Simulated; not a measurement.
# Magnetic state of EuGe3Ir from several starts

Aim: find out whether EuGe3Ir carries moments, and which collinear order costs least.

Method: PBE with U = 6 eV on Eu f; plane-wave spin-polarised DFT, collinear, default PAW files, self-consistent single point.

Most raw output is cut from this account.

### Step 1. The starting structure

The structure is tetragonal, space group I4mm (No. 107). Conventional cell: a = 4.472 Å, b = 4.472 Å, c = 10.135 Å, α = 90.00°, β = 90.00°, γ = 90.00°. Eu has 12 Ge at 3.28 to 3.42 Å and 5 Ir at 3.52 Å nearest. Ge has 2 Ir at 2.47 Å and 6 Ge at 2.77 to 3.16 Å and 4 Eu at 3.34 to 3.42 Å nearest. Ge has 1 Ir at 2.40 Å and 4 Ge at 2.77 Å and 4 Eu at 3.28 Å nearest. Ir has 5 Ge at 2.40 to 2.47 Å and 5 Eu at 3.52 Å nearest. Farther neighbours are not listed.

As a file:

```cif
data_structure
_symmetry_space_group_name_H-M 'I4mm'
_symmetry_Int_Tables_number 107
_cell_length_a 4.4723
_cell_length_b 4.4723
_cell_length_c 10.1347
_cell_angle_alpha 90.000
_cell_angle_beta 90.000
_cell_angle_gamma 90.000
_cell_volume 202.71
loop_
_atom_site_label
_atom_site_type_symbol
_atom_site_symmetry_multiplicity
_atom_site_Wyckoff_symbol
_atom_site_fract_x
_atom_site_fract_y
_atom_site_fract_z
_atom_site_occupancy
Eu1 Eu 2 a 0.00000 0.00000 0.00035 1
Ge1 Ge 4 b 0.50000 0.00000 0.24508 1
Ge2 Ge 2 a 0.50000 0.50000 0.08438 1
Ir1 Ir 2 a 0.00000 0.00000 0.34772 1
```

### Step 2. Run 1 (ferro +)

The first start has every moment pointing the same way.

The input, input.yaml:

```yaml
crystal:
  lattice:
    - [-2.236154, 2.236154, 5.067373]
    - [2.236154, -2.236154, 5.067373]
    - [2.236154, 2.236154, -5.067373]
  atoms:
    - { symbol: Eu, position: [0.000351, 0.000351, 0.0], spin: 7.0 }
    - { symbol: Ge, position: [0.245076, 0.745076, 0.5] }
    - { symbol: Ge, position: [0.745076, 0.245076, 0.5] }
    - { symbol: Ge, position: [0.584381, 0.584381, 0.0] }
    - { symbol: Ir, position: [0.347716, 0.347716, 0.0] }
magnetization:
  spin_polarized: true
kpoints:
  mp_grid: { grid: [10, 10, 10] }
hamiltonian:
  xc: pbe
  hubbard: { sites: [{ species: Eu, l: f, u_eff: 6.0 }] }
scf:
  occupations: { method: fermi_dirac, width: 0.1 }
  lower_state_search: "off"
checkpoint:
  write: ground.run
  compress: false
  write_wavefunctions: false
  write_every: 100000
```

On the command line:

```bash
$ dft run input.yaml --threads 4 --pin off --max-ram 8192MiB --backend cpu --events-out ev --progress --plain --runs-dir out
```

Wall time 53 s (4 threads of Arm Neoverse V2, shared host); peak memory 1.1 GiB.

Site moment by atom:

| atom | site moment (μB) |
| --- | --- |
| Eu1 | 6.91 |
| Ge2 | -0.01 |
| Ge3 | -0.01 |
| Ge4 | -0.01 |
| Ir5 | -0.03 |

The run ends ferromagnetic, with moments up to 6.91 μB.

### Step 3. Start 2: antiferro q=(1/2,1/2,1/2) +−

Wavevectors q are in fractions of the reciprocal vectors of the first cell as typed.

Opposed moments come next; the k mesh has the same density, so that energies compare.

The cell is doubled to 10 atoms to hold this order.

input.yaml, the sections that differ from step 2:

```yaml
crystal:
  lattice:
    - [-4.472308, 4.472308, 10.134746]
    - [0.0, 0.0, 10.134746]
    - [0.0, 4.472308, 0.0]
  atoms:
    - { symbol: Eu, position: [0.0, 0.000351, 0.0], spin: 7.0 }
    - { symbol: Eu, position: [0.5, 0.000351, 0.0], spin: -7.0 }
    - { symbol: Ge, position: [0.5, 0.745076, 0.5] }
    - { symbol: Ge, position: [0.0, 0.745076, 0.5] }
    - { symbol: Ge, position: [0.0, 0.245076, 0.5] }
    - { symbol: Ge, position: [0.5, 0.245076, 0.5] }
    - { symbol: Ge, position: [0.0, 0.584381, 0.0] }
    - { symbol: Ge, position: [0.5, 0.584381, 0.0] }
    - { symbol: Ir, position: [0.0, 0.347716, 0.0] }
    - { symbol: Ir, position: [0.5, 0.347716, 0.0] }
kpoints:
  mp_grid: { grid: [5, 10, 10] }
# magnetization, hamiltonian, scf, checkpoint: as in step 2
```

The job ended after 58 s (4 threads; peak memory 2.1 GiB).

Site moment by atom:

| atom | site moment (μB) |
| --- | --- |
| Eu1 | 6.91 |
| Eu2 | -6.91 |
| Ge3 | -0.01 |
| Ge4 | 0.01 |
| Ge5 | -0.01 |
| Ge6 | 0.01 |
| Ge7 | 0.01 |
| Ge8 | -0.01 |
| Ir9 | 0.00 |
| Ir10 | 0.00 |

The run ends antiferromagnetic, with moments up to 6.91 μB, 0.536 meV an atom below the first run in free energy.

### Step 4. Order 3, typed as antiferro q=(0,0,1/2) +−

A self-consistent run from these starting moments shows which magnetic state they lead to.

The cell is doubled to 10 atoms to hold this order.

This run holds the same structure in another cell (a 11.946 → 5.973 Å, b 10.135 → 5.973 Å, c 4.472 → 11.946 Å, α 90.0 → 136.0°, β 68.0 → 136.0°, γ 32.0 → 63.9°).

input.yaml, the sections that differ from step 3:

```yaml
crystal:
  lattice:
    - [-2.236154, 2.236154, 5.067373]
    - [2.236154, -2.236154, 5.067373]
    - [4.472308, 4.472308, -10.134746]
  atoms:
    - { symbol: Eu, position: [0.000351, 0.000351, 0.0], spin: 7.0 }
    - { symbol: Eu, position: [0.000351, 0.000351, 0.5], spin: -7.0 }
    - { symbol: Ge, position: [0.245076, 0.745076, 0.25] }
    - { symbol: Ge, position: [0.245076, 0.745076, 0.75] }
    - { symbol: Ge, position: [0.745076, 0.245076, 0.25] }
    - { symbol: Ge, position: [0.745076, 0.245076, 0.75] }
    - { symbol: Ge, position: [0.584381, 0.584381, 0.0] }
    - { symbol: Ge, position: [0.584381, 0.584381, 0.5] }
    - { symbol: Ir, position: [0.347716, 0.347716, 0.0] }
    - { symbol: Ir, position: [0.347716, 0.347716, 0.5] }
kpoints:
  mp_grid: { grid: [10, 10, 5] }
# magnetization, hamiltonian, scf, checkpoint: as in step 3
```

It took 71 s on 4 threads; peak memory 2.8 GiB; 4.7 min of CPU time.

Site moment by atom:

| atom | site moment (μB) |
| --- | --- |
| Eu1 | 6.91 |
| Eu2 | -6.91 |
| Ge3 | 0.00 |
| Ge4 | 0.00 |
| Ge5 | 0.00 |
| Ge6 | 0.00 |
| Ge7 | 0.00 |
| Ge8 | 0.00 |
| Ir9 | -0.01 |
| Ir10 | 0.01 |

The run ends antiferromagnetic, with moments up to 6.91 μB, 0.371 meV an atom below the first run in free energy.

### Step 5. Start 4: antiferro q=(0,1/2,0) +−

The density is converged from the given moments; the state reached depends on that start.

The cell is doubled to 10 atoms to hold this order.

This run holds the same structure in another cell (b 5.973 → 11.946 Å, c 11.946 → 5.973 Å).

input.yaml, the sections that differ from step 4:

```yaml
crystal:
  lattice:
    - [-2.236154, 2.236154, 5.067373]
    - [4.472308, -4.472308, 10.134746]
    - [2.236154, 2.236154, -5.067373]
  atoms:
    - { symbol: Eu, position: [0.000351, 0.0001755, 0.0], spin: 7.0 }
    - { symbol: Eu, position: [0.000351, 0.5001755, 0.0], spin: -7.0 }
    - { symbol: Ge, position: [0.245076, 0.372538, 0.5] }
    - { symbol: Ge, position: [0.245076, 0.872538, 0.5] }
    - { symbol: Ge, position: [0.745076, 0.122538, 0.5] }
    - { symbol: Ge, position: [0.745076, 0.622538, 0.5] }
    - { symbol: Ge, position: [0.584381, 0.2921905, 0.0] }
    - { symbol: Ge, position: [0.584381, 0.7921905, 0.0] }
    - { symbol: Ir, position: [0.347716, 0.173858, 0.0] }
    - { symbol: Ir, position: [0.347716, 0.673858, 0.0] }
kpoints:
  mp_grid: { grid: [10, 5, 10] }
# magnetization, hamiltonian, scf, checkpoint: as in step 4
```

It took 1.8 min on 4 threads; peak memory 3.9 GiB.

The run ends antiferromagnetic, with moments up to 6.91 μB, 0.576 meV an atom below the first run in free energy.

### Step 6. Energies of the orders

Lowest of the starts tried; no proof of the ground state. Ranking, by row:

| typed order | final state | order kept | energy over the lowest (meV an atom) | energy (meV a magnetic atom) | largest moment (μB) | net moment (μB a cell) | atoms |
| --- | --- | --- | --- | --- | --- | --- | --- |
| antiferro q=(0,1/2,0) +- | antiferromagnetic | yes | 0 | 0 | 6.912 | 0 | 10 |
| antiferro q=(1/2,1/2,1/2) +- | antiferromagnetic | yes | 0.04 | 0.2 | 6.911 | 0 | 10 |
| antiferro q=(0,0,1/2) +- | antiferromagnetic | yes | 0.204 | 1.022 | 6.912 | 0 | 10 |
| ferro + | ferromagnetic | yes | 0.576 | 2.878 | 6.906 | 6.984 | 5 |

### Step 7. Summary of results

* lowest state found: antiferromagnetic (typed antiferro q=(0,1/2,0) +−)
* largest site moment in that state: 6.91 μB
* net moment a cell in that state: 0 μB
* next state: antiferromagnetic, 0.200 meV a magnetic atom higher

Of the runs that finished, the antiferromagnetic state from the start «antiferro q=(0,1/2,0) +−» lies lowest, with moments up to 6.91 μB, 0.20 meV a magnetic atom below the next, another antiferromagnetic state. The two lowest states lie so close that the mesh, the functional or spin–orbit coupling could swap them. The moments on Eu change by no more than 1 % between the orders, so they keep their size. These are free energies at a smearing of 0.1 eV.

**Limits.** Only free energies at a smearing of 0.1 eV are compared; with states at the Fermi level the differences shift at zero width. Only the starts of this study were tried; further patterns, canted and longer-period orders are not in the ranking. The cell is a computed entry of a database, at its computed volume; whether it is the phase that this substance takes at low temperature was not checked, so the results belong to this structure alone. The program's own search for lower states was off in the run that this rests on. The 4f shell is half filled, so it carries no orbital moment to first order.

[Logs and program files are shortened in this print: banners, set-up blocks, solver, clock and traceback lines can be left out without a mark of their own.]

[Logs are printed without paths, hosts, clocks, repeated set-up lines and the standing remarks that a program may print on its own settings, such as how far it seeks lower states.]

[Hosts, paths, dates, database ids (printed as entryN), source tags and the programs' standing remarks are cut or masked in the printed files.]

[Where a cell is said to come from a database of computed structures, the database is the Materials Project.]
